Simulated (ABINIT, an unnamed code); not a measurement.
# P (Cmce): zone-centre phonons, part 2 of 3

Aim: the zone-centre modes of P (Cmce).

ABINIT 10.8.3; DFT LDA, scalar-relativistic, plane waves, PseudoDojo norm-conserving pseudopotentials.

So far. Step 2 (Relaxing the cell and atoms): The volume changes by -1.1 % from the cell with which this run began. The relaxed cell has a, b, c = 3.313, 10.147, 4.069 Å (conventional setting).

## (4) Linear response at Γ

At q = 0 one unit cell holds all displacements. The response is solved for single atoms along the cell's directions, and symmetry skips those that follow from others. The crystal is treated as a metal, which screens a static field, so no field response is asked.

dfpt_gamma.abi

```

# common to the responses
getwfk_filepath "gso_WFK"
kptopt 2
nqpt 1
qpt 0.0 0.0 0.0
asr 0
chneut 0

# displacements
rfphon 1
rfatpol 1 4
rfdir 1 1 1
tolvrs 1.0d-10
prtwf 0

# basis, mesh and filling
ecut 18.0
ngkpt 8 8 6
nshiftk 1
shiftk 0.0 0.0 0.0
istwfk *1
occopt 7
tsmear 0.01
nband 17
nstep 100
diemac 1000000.0
prtebands 0
prtgsr 0
useylm 1

# cell and atoms
acell 10.08593047 10.08593047 7.688721236
rprim 
    0.3103845608 -0.9506110795 0.0
    0.3103845608 0.9506110795 0.0
    0.0 0.0 1.0
ntypat 1
znucl 15
natom 4
typat 1 1 1 1
xred 
    0.8930029225 0.1069970775 0.0683445138
    0.6069970775 0.3930029225 0.5683445138
    0.1069970775 0.8930029225 0.9316554862
    0.3930029225 0.6069970775 0.4316554862
pp_dirpath "./pseudo"
pseudos "P.upf"
```

Started as:

```sh
> OMP_NUM_THREADS=1 mpirun -n 4 abinit dfpt_gamma.abi > dfpt_gamma.log
```

Numbers of over 12 decimals in the logs are rounded to 6 here.

dfpt_gamma.abo, the main output file:

```text
[banners, grids, parts of the stress and lines that vanish by symmetry left out]
- input  file    -> dfpt_gamma.abi
- output file    -> dfpt_gamma.abo
- root for input  files -> dfpt_gammai
- root for output files -> dfpt_gammao

 Symmetries : space group Cm c a (# 64); Bravais oC (1-face-center ortho.)
================================================================================
 Values of the parameters that define the memory need of the present run (RF).
     intxc =       0      iscf =       7    lmnmax =      18     lnmax =       6
     mgfft =      40  mpssoang =       3    mqgrid =    3001     natom =       4
  nloc_mem =       1    nspden =       1   nspinor =       1    nsppol =       1
      nsym =       8    n1xccc =    2501    ntypat =       1    occopt =       7
   xclevel =       1
-    mband =          17        mffmem =           1         mkmem =          49
-   mkqmem =          49        mk1mem =          49           mpw =        1710
      nfft =       48000          nkpt =         196
- my_mband =          17
================================================================================
================================================================================

--------------------------------------------------------------------------------
------------- Echo of variables that govern the present computation ------------
--------------------------------------------------------------------------------
-
- outvars: echo of selected default values
-   iomode0 =  0 , fftalg0 =312 , wfoptalg0 =  0
-
- outvars: echo of global parameters not present in the input file
-  max_nthreads =    1
-
 -outvars: echo values of preprocessed input variables
 [... echo left out ...]
================================================================================

 chkinp: Checking input parameters for consistency.

[...]
== DATASET  1 ==================================================================
-   mpi_nproc: 4, omp_nthreads: 1 (-1 if OMP is not activated)

--- !DatasetInfo
iteration_state: {dtset: 1, }
dimensions: {natom: 4, nkpt: 196, mband: 17, nsppol: 1, nspinor: 1, nspden: 1, mpw: 1710, }
cutoff_energies: {ecut:  18.0, pawecutdg:  -1.0, }
electrons: {nelect:   2.00000000E+01, charge:   0.00000000E+00, occopt:   7.00000000E+00, tsmear:   1.00000000E-02, }
meta: {optdriver: 1, rfphon: 1, }
...

 mkfilename: getwfk from: gso_WFK

 Real(R)+Recip(G) space primitive vectors, cartesian coordinates (Bohr,Bohr^-1):
 R(1)=  3.1305171 -9.5877973  0.0000000  G(1)=  0.1597180 -0.0521496  0.0000000
 R(2)=  3.1305171  9.5877973  0.0000000  G(2)=  0.1597180  0.0521496  0.0000000
 R(3)=  0.0000000  0.0000000  7.6887212  G(3)=  0.0000000  0.0000000  0.1300606
 Unit cell volume ucvol=  4.6155030E+02 bohr^3
 Angles (23,13,12)=  9.00000000E+01  9.00000000E+01  1.43835185E+02 degrees
 setup1 : take into account q-point for computing boxcut.

 getcut: wavevector=  0.0000  0.0000  0.0000  ngfft=  40  40  30
         ecut(hartree)=     18.000   => boxcut(ratio)=   2.04299

--- Pseudopotential description ------------------------------------------------
- pspini: atom type   1  psp file is ./pseudo/P.upf

   5.62530616E+02                                ecore*ucvol(ha*bohr**3)
--------------------------------------------------------------------------------

 ==>  initialize data related to q vector <==

 The list of irreducible perturbations for this q vector is:
    1)    idir= 1    ipert=   1
    2)    idir= 3    ipert=   1

[...]
The perturbation idir=   2  ipert=   1 is
 symmetric of a previously calculated perturbation.
 So, its SCF calculation is not needed.

 The perturbation idir=   1  ipert=   2 is
 symmetric of a previously calculated perturbation.
 So, its SCF calculation is not needed.

 The perturbation idir=   2  ipert=   2 is
 symmetric of a previously calculated perturbation.
 So, its SCF calculation is not needed.

 The perturbation idir=   3  ipert=   2 is
 symmetric of a previously calculated perturbation.
 So, its SCF calculation is not needed.

[...]
The perturbation idir=   2  ipert=   4 is
 symmetric of a previously calculated perturbation.
 So, its SCF calculation is not needed.

 The perturbation idir=   3  ipert=   4 is
 symmetric of a previously calculated perturbation.
 So, its SCF calculation is not needed.

--------------------------------------------------------------------------------
 Perturbation wavevector (in red.coord.)   0.000000  0.000000  0.000000
 Perturbation : displacement of atom   1   along direction   1
 The set of symmetries contains only one element for this perturbation.

[...]
dfpt_looppert : total number of electrons, from k and k+q
  fully or partially occupied states are    2.000000E+01 and    2.000000E+01.
 Initialisation of the first-order wave-functions :
  ireadwf=   0

--- !BeginCycle
iteration_state: {dtset: 1, }
solver: {iscf: 7, nstep: 100, nline: 4, wfoptalg: 0, }
tolerances: {tolvrs: 1.00E-10, }
...

     iter   2DEtotal(Ha)        deltaE(Ha) residm    vres2
-ETOT  1   9.961445     -3.918E+02 2.526E+00 1.812E+03
 ETOT  2   9.033274     -9.282E-01 4.462E-01 2.076E+02
 ETOT  3   8.934379     -9.889E-02 5.243E-01 3.769E+00
 ETOT  4   8.932662     -1.717E-03 4.180E-01 5.179E-02
 ETOT  5   8.932640     -2.111E-05 2.805E-01 3.588E-03
[...]
At SCF step   10       vres2   =  6.54E-11 < tolvrs=  1.00E-10 =>converged.
[...]
Mean square residual over all n,k,spin=   31.768E-06; max=  74.793E-03

 Thirteen components of 2nd-order total energy (hartree) are
 1,2,3: 0th-order hamiltonian combined with 1st-order wavefunctions
     kin0=   3.25239874E+02 eigvalue=  -9.77751677E+00  local=  -2.16559426E+02
 4,5,6: 1st-order hamiltonian combined with 1st and 0th-order wfs
 loc psp =  -2.56218334E+02  Hartree=   1.05680760E+02     xc=  -2.66870315E+01
 note that "loc psp" includes a xc core correction that could be resolved
 7,8,9: eventually, occupation + non-local contributions
    edocc=   2.49733399E+01     enl0=   1.89986156E+02   enl1=  -5.29493977E+02
 1-9 gives the relaxation energy (to be shifted if some occ is /=2.0)
   erelax=  -3.92856155E+02
 10,11,12 Non-relaxation  contributions : frozen-wavefunctions and Ewald
 fr.local=   6.42036784E+01 fr.nonlo=   2.71897935E+02  Ewald=   7.45023379E+01
 13,14 Frozen wf xc core corrections (1) and (2)
 frxc 1  =  -3.32260574E+01  frxc 2 =   2.44108999E+01
 Resulting in :
 2DEtotal=    0.8932638779E+01 Ha. Also 2DEtotal=    0.243069484013E+03 eV
    (2DErelax=   -3.9285615513E+02 Ha. 2DEnonrelax=    4.0178879391E+02 Ha)
    (  non-var. 2DEtotal :    8.9326387722E+00 Ha)

[...]
Perturbation wavevector (in red.coord.)   0.000000  0.000000  0.000000
 Perturbation : displacement of atom   1   along direction   3
 Found     2 symmetries that leave the perturbation invariant.

--------------------------------------------------------------------------------

--------------------------------------------------------------------------------

 dfpt_looppert : total number of electrons, from k and k+q
  fully or partially occupied states are    2.000000E+01 and    2.000000E+01.
 Initialisation of the first-order wave-functions :
  ireadwf=   0

--- !BeginCycle
iteration_state: {dtset: 1, }
solver: {iscf: 7, nstep: 100, nline: 4, wfoptalg: 0, }
tolerances: {tolvrs: 1.00E-10, }
...

     iter   2DEtotal(Ha)        deltaE(Ha) residm    vres2
-ETOT  1   7.727722     -2.154E+02 1.548E+00 5.973E+02
[...]
ETOT  9   7.339022     -9.533E-11 1.064E-02 1.063E-08
 ETOT 10   7.339022     -5.031E-12 1.494E-02 8.091E-11

 At SCF step   10       vres2   =  8.09E-11 < tolvrs=  1.00E-10 =>converged.
[...]
Mean square residual over all n,k,spin=   87.451E-07; max=  14.939E-03

 Thirteen components of 2nd-order total energy (hartree) are
 1,2,3: 0th-order hamiltonian combined with 1st-order wavefunctions
     kin0=   1.88253822E+02 eigvalue=  -5.14996935E+00  local=  -1.24279876E+02
 4,5,6: 1st-order hamiltonian combined with 1st and 0th-order wfs
 loc psp =  -1.25641933E+02  Hartree=   5.01051730E+01     xc=  -1.47220297E+01
 note that "loc psp" includes a xc core correction that could be resolved
 7,8,9: eventually, occupation + non-local contributions
    edocc=   1.36578624E+01     enl0=   1.07929456E+02   enl1=  -3.05946945E+02
 1-9 gives the relaxation energy (to be shifted if some occ is /=2.0)
   erelax=  -2.15794439E+02
 10,11,12 Non-relaxation  contributions : frozen-wavefunctions and Ewald
 fr.local=   3.06528186E+01 fr.nonlo=   1.55501204E+02  Ewald=   4.20355631E+01
 13,14 Frozen wf xc core corrections (1) and (2)
 frxc 1  =  -1.93320443E+01  frxc 2 =   1.42759201E+01
 Resulting in :
 2DEtotal=    0.7339022240E+01 Ha. Also 2DEtotal=    0.199704968844E+03 eV
    (2DErelax=   -2.1579443892E+02 Ha. 2DEnonrelax=    2.2313346116E+02 Ha)
    (  non-var. 2DEtotal :    7.3390221337E+00 Ha)

[...]
---- first-order wavefunction calculations are completed ----

 ==> Compute Derivative Database <==

 [... matrices left out ...]
  Phonon wavevector (reduced coordinates) :  0.00000  0.00000  0.00000
 Phonon energies in Hartree :
  -1.098053E-05  9.083353E-06  1.075120E-05  3.949778E-04  7.991868E-04
   9.649121E-04  1.625336E-03  1.758330E-03  1.856184E-03  1.863619E-03
   1.952470E-03  2.059321E-03
 Phonon frequencies in cm-1    :
- -2.409949E+00  1.993566E+00  2.359615E+00  8.668760E+01  1.754012E+02
-  2.117737E+02  3.567200E+02  3.859088E+02  4.073852E+02  4.090171E+02
-  4.285176E+02  4.519687E+02

== END DATASET(S) ==============================================================
================================================================================

 -outvars: echo values of variables after computation
            acell      1.0085930470E+01  1.0085930470E+01  7.6887212360E+00 Bohr
           etotal      7.3390222401E+00
            fcart      0.0000000000E+00  0.0000000000E+00  0.0000000000E+00
           strten      0.0000000000E+00  0.0000000000E+00  0.0000000000E+00
================================================================================
```

This step gave:

| Property | Result |
| --- | --- |
| largest acoustic frequency at the zone centre before the sum rule | -2.41 cm⁻¹ |
| highest optical zone-centre mode (no LO-TO term) | 452.0 cm⁻¹ |
| lowest optical zone-centre mode | 86.69 cm⁻¹ |

The acoustic modes at Γ come out as far as 2.4 cm⁻¹ from zero, where they should vanish, a small numerical error.

## (5) Modes with the sum rule

anaddb reads the merged derivatives and imposes the acoustic sum rule.

anaddb.abi

```
ddb_filepath "gamma_DDB"
output_file "anaddb.abo"
outdata_prefix "anaddb"
asr 1
chneut 1
enunit 2
eivec 1
nph1l 1
qph1l 0.0 0.0 0.0 1.0
```

mrgddb.in

```
gamma_DDB
merged
2
dfpt_gammao_DDB
gso_DDB
```

Started as:

```sh
> mrgddb < mrgddb.in > mrgddb.log
> OMP_NUM_THREADS=1 anaddb anaddb.abi > anaddb.log
```

anaddb.abo, the main output file:

```text
[banners, grids, parts of the stress and lines that vanish by symmetry left out]
-outvars_anaddb: echo values of input variables ----------------------

 Miscellaneous information :
      enunit         2
       eivec         1
         asr         1
 First list of wavevector (reduced coord.) :
       nph1l         1
       qph1l
                     0.00000000E+00  0.00000000E+00  0.00000000E+00    1.000E+00

================================================================================

 read the DDB information and perform some checks

  ==== Info on the Cryst% object ====
 Real(R)+Recip(G) space primitive vectors, cartesian coordinates (Bohr,Bohr^-1):
 R(1)=  3.1305171 -9.5877973  0.0000000  G(1)=  0.1597180 -0.0521496  0.0000000
 R(2)=  3.1305171  9.5877973  0.0000000  G(2)=  0.1597180  0.0521496  0.0000000
 R(3)=  0.0000000  0.0000000  7.6887212  G(3)=  0.0000000  0.0000000  0.1300606
 Unit cell volume ucvol=  4.6155030E+02 bohr^3
 Angles (23,13,12)=  9.00000000E+01  9.00000000E+01  1.43835185E+02 degrees
 Time-reversal symmetry is present
 Reduced atomic positions [iatom, xred, symbol]:
    1)    0.8930029  0.1069971  0.0683445   P
    2)    0.6069971  0.3930029  0.5683445   P
    3)    0.1069971  0.8930029  0.9316555   P
    4)    0.3930029  0.6069971  0.4316555   P

 DDB file with 3 blocks has been read.

================================================================================

 Treat the first list of vectors

  Phonon wavevector (reduced coordinates) :  0.00000  0.00000  0.00000
 Phonon energies in Hartree :
  -4.660901E-08  0.000000E+00  0.000000E+00  3.951304E-04  7.991352E-04
   9.648539E-04  1.625356E-03  1.758363E-03  1.856162E-03  1.863597E-03
   1.952455E-03  2.059293E-03
 Phonon energies in meV     :
- -1.268296E-03  0.000000E+00  0.000000E+00  1.075205E+01  2.174558E+01
-  2.625501E+01  4.422819E+01  4.784750E+01  5.050873E+01  5.071105E+01
-  5.312900E+01  5.603621E+01
 Phonon frequencies in cm-1    :
- -1.022949E-02  0.000000E+00  0.000000E+00  8.672109E+01  1.753899E+02
-  2.117610E+02  3.567244E+02  3.859161E+02  4.073804E+02  4.090122E+02
-  4.285142E+02  4.519625E+02
 Phonon frequencies in Thz     :
- -3.066725E-04  0.000000E+00  0.000000E+00  2.599833E+00  5.258057E+00
-  6.348434E+00  1.069433E+01  1.156947E+01  1.221296E+01  1.226188E+01
-  1.284653E+01  1.354950E+01
 Phonon energies in Kelvin  :
- -1.471796E-02  0.000000E+00  0.000000E+00  1.247723E+02  2.523469E+02
-  3.046768E+02  5.132468E+02  5.552471E+02  5.861295E+02  5.884773E+02
-  6.165364E+02  6.502733E+02

 Eigendisplacements
 (will be given, for each mode : in cartesian coordinates
   for each atom the real part of the displacement vector,
   then the imaginary part of the displacement vector - absolute values smaller than 1.0d-7 are set to zero)
  Mode number    1   Energy   -4.660901E-08
 Attention : low frequency mode.
   (Could be unstable or acoustic mode)
-  1  0.00000000E+00  2.48807968E-07  2.10422886E-03
-     0.00000000E+00  0.00000000E+00  0.00000000E+00
-  2  0.00000000E+00 -2.48450355E-07  2.10422886E-03
-     0.00000000E+00  0.00000000E+00  0.00000000E+00
-  3  0.00000000E+00  2.48807968E-07  2.10422886E-03
-     0.00000000E+00  0.00000000E+00  0.00000000E+00
-  4  0.00000000E+00 -2.48450355E-07  2.10422886E-03
-     0.00000000E+00  0.00000000E+00  0.00000000E+00
  Mode number    2   Energy    0.000000E+00
 Attention : low frequency mode.
   (Could be unstable or acoustic mode)
-  1  0.00000000E+00 -2.10422887E-03  0.00000000E+00
-     0.00000000E+00  0.00000000E+00  0.00000000E+00
-  2  0.00000000E+00 -2.10422887E-03  0.00000000E+00
-     0.00000000E+00  0.00000000E+00  0.00000000E+00
-  3  0.00000000E+00 -2.10422887E-03  0.00000000E+00
-     0.00000000E+00  0.00000000E+00  0.00000000E+00
-  4  0.00000000E+00 -2.10422887E-03  0.00000000E+00
-     0.00000000E+00  0.00000000E+00  0.00000000E+00
  Mode number    3   Energy    0.000000E+00
 Attention : low frequency mode.
   (Could be unstable or acoustic mode)
-  1  2.10422887E-03  0.00000000E+00  0.00000000E+00
-     0.00000000E+00  0.00000000E+00  0.00000000E+00
-  2  2.10422887E-03  0.00000000E+00  0.00000000E+00
-     0.00000000E+00  0.00000000E+00  0.00000000E+00
-  3  2.10422887E-03  0.00000000E+00  0.00000000E+00
-     0.00000000E+00  0.00000000E+00  0.00000000E+00
-  4  2.10422887E-03  0.00000000E+00  0.00000000E+00
-     0.00000000E+00  0.00000000E+00  0.00000000E+00
  Mode number    4   Energy    3.951304E-04
;  1  0.00000000E+00  2.10422886E-03 -2.48629161E-07
;     0.00000000E+00  0.00000000E+00  0.00000000E+00
;  2  0.00000000E+00 -2.10422886E-03 -2.48629161E-07
;     0.00000000E+00  0.00000000E+00  0.00000000E+00
;  3  0.00000000E+00  2.10422886E-03 -2.48629161E-07
;     0.00000000E+00  0.00000000E+00  0.00000000E+00
;  4  0.00000000E+00 -2.10422886E-03 -2.48629161E-07
;     0.00000000E+00  0.00000000E+00  0.00000000E+00
  Mode number    5   Energy    7.991352E-04
;  1  2.10422887E-03  0.00000000E+00  0.00000000E+00
;     0.00000000E+00  0.00000000E+00  0.00000000E+00
;  2 -2.10422887E-03  0.00000000E+00  0.00000000E+00
;     0.00000000E+00  0.00000000E+00  0.00000000E+00
;  3 -2.10422887E-03  0.00000000E+00  0.00000000E+00
;     0.00000000E+00  0.00000000E+00  0.00000000E+00
;  4  2.10422887E-03  0.00000000E+00  0.00000000E+00
;     0.00000000E+00  0.00000000E+00  0.00000000E+00
  Mode number    6   Energy    9.648539E-04
;  1  0.00000000E+00  1.20663032E-04  2.10076643E-03
;     0.00000000E+00  0.00000000E+00  0.00000000E+00
;  2  0.00000000E+00  1.20663032E-04 -2.10076643E-03
;     0.00000000E+00  0.00000000E+00  0.00000000E+00
;  3  0.00000000E+00 -1.20663032E-04 -2.10076643E-03
;     0.00000000E+00  0.00000000E+00  0.00000000E+00
;  4  0.00000000E+00 -1.20663032E-04  2.10076643E-03
;     0.00000000E+00  0.00000000E+00  0.00000000E+00
  Mode number    7   Energy    1.625356E-03
;  1  0.00000000E+00  1.91968121E-03 -8.61744276E-04
;     0.00000000E+00  0.00000000E+00  0.00000000E+00
;  2  0.00000000E+00 -1.91968121E-03 -8.61744276E-04
;     0.00000000E+00  0.00000000E+00  0.00000000E+00
[...]
Mode number    8   Energy    1.758363E-03
[...]
Mode number    9   Energy    1.856162E-03
[...]
Mode number   10   Energy    1.863597E-03
[...]
Mode number   11   Energy    1.952455E-03
[...]
;  2  0.00000000E+00 -8.61744276E-04  1.91968121E-03
;     0.00000000E+00  0.00000000E+00  0.00000000E+00
;  3  0.00000000E+00 -8.61744276E-04 -1.91968121E-03
;     0.00000000E+00  0.00000000E+00  0.00000000E+00
;  4  0.00000000E+00  8.61744276E-04 -1.91968121E-03
;     0.00000000E+00  0.00000000E+00  0.00000000E+00
  Mode number   12   Energy    2.059293E-03
;  1  0.00000000E+00  0.00000000E+00  2.10422887E-03
;     0.00000000E+00  0.00000000E+00  0.00000000E+00
;  2  0.00000000E+00  0.00000000E+00 -2.10422887E-03
;     0.00000000E+00  0.00000000E+00  0.00000000E+00
;  3  0.00000000E+00  0.00000000E+00  2.10422887E-03
;     0.00000000E+00  0.00000000E+00  0.00000000E+00
;  4  0.00000000E+00  0.00000000E+00 -2.10422887E-03
;     0.00000000E+00  0.00000000E+00  0.00000000E+00

 Analysis of degeneracies and characters (maximum tolerance=1.00E-06 a.u.)
 For each vibration mode, or group of modes if degenerate,
 the characters are given for each symmetry operation (see the list in the log file).
 Symmetry characters of vibration mode #   1
       degenerate with vibration modes #   2 to    3
  3.0 -3.0 -1.0  1.0 -1.0  1.0 -1.0  1.0
 Symmetry characters of vibration mode #   4
  1.0 -1.0 -1.0  1.0  1.0 -1.0 -1.0  1.0
 Symmetry characters of vibration mode #   5
  1.0  1.0 -1.0 -1.0  1.0  1.0 -1.0 -1.0
 Symmetry characters of vibration mode #   6
  1.0  1.0  1.0  1.0 -1.0 -1.0 -1.0 -1.0
 Symmetry characters of vibration mode #   7
  1.0  1.0  1.0  1.0  1.0  1.0  1.0  1.0
 Symmetry characters of vibration mode #   8
  1.0  1.0  1.0  1.0 -1.0 -1.0 -1.0 -1.0
 Symmetry characters of vibration mode #   9
  1.0 -1.0  1.0 -1.0  1.0 -1.0  1.0 -1.0
 Symmetry characters of vibration mode #  10
  1.0  1.0 -1.0 -1.0 -1.0 -1.0  1.0  1.0
 Symmetry characters of vibration mode #  11
  1.0  1.0  1.0  1.0  1.0  1.0  1.0  1.0
 Symmetry characters of vibration mode #  12
  1.0 -1.0 -1.0  1.0 -1.0  1.0  1.0 -1.0
-
```

Numbers from this step:

```yaml
lowest_optical_zone_centre_mode: 86.72 cm⁻¹
```

No LO-TO term; unit eigenvectors of the mass-weighted matrix, from anaddb's displacements. Modes at Γ:

| mode | frequency (cm⁻¹) |
| --- | --- |
| 1 | 0.0 |
| 2 | 0.0 |
| 3 | 0.0 |
| 4 | 86.7 |
| 5 | 175.4 |
| 6 | 211.8 |
| 7 | 356.7 |
| 8 | 385.9 |
| 9 | 407.4 |
| 10 | 409.0 |
| 11 | 428.5 |
| 12 | 452.0 |

Displacements in mode 4 (86.7 cm⁻¹), the largest set to 1:
```
P1   0.00  1.00  0.00
P2   0.00 -1.00  0.00
P3   0.00  1.00  0.00
P4   0.00 -1.00  0.00
```

Displacements in mode 10 (409.0 cm⁻¹), the largest set to 1:
```
P1   1.00  0.00  0.00
P2   1.00  0.00  0.00
P3  -1.00  0.00  0.00
P4  -1.00  0.00  0.00
```

The rule moves no optical mode by more than 0.1 cm⁻¹.

(Part 2 of 3 ends here.)

[Host names and launcher messages were left out of these logs when they were recorded.]

[Logs are printed without paths, hosts, clocks, repeated set-up lines and the standing remarks that a program may print on its own settings, such as how far it seeks lower states.]

[Hosts, paths, dates, database ids (printed as entryN), source tags and the programs' standing remarks are cut or masked in the printed files.]
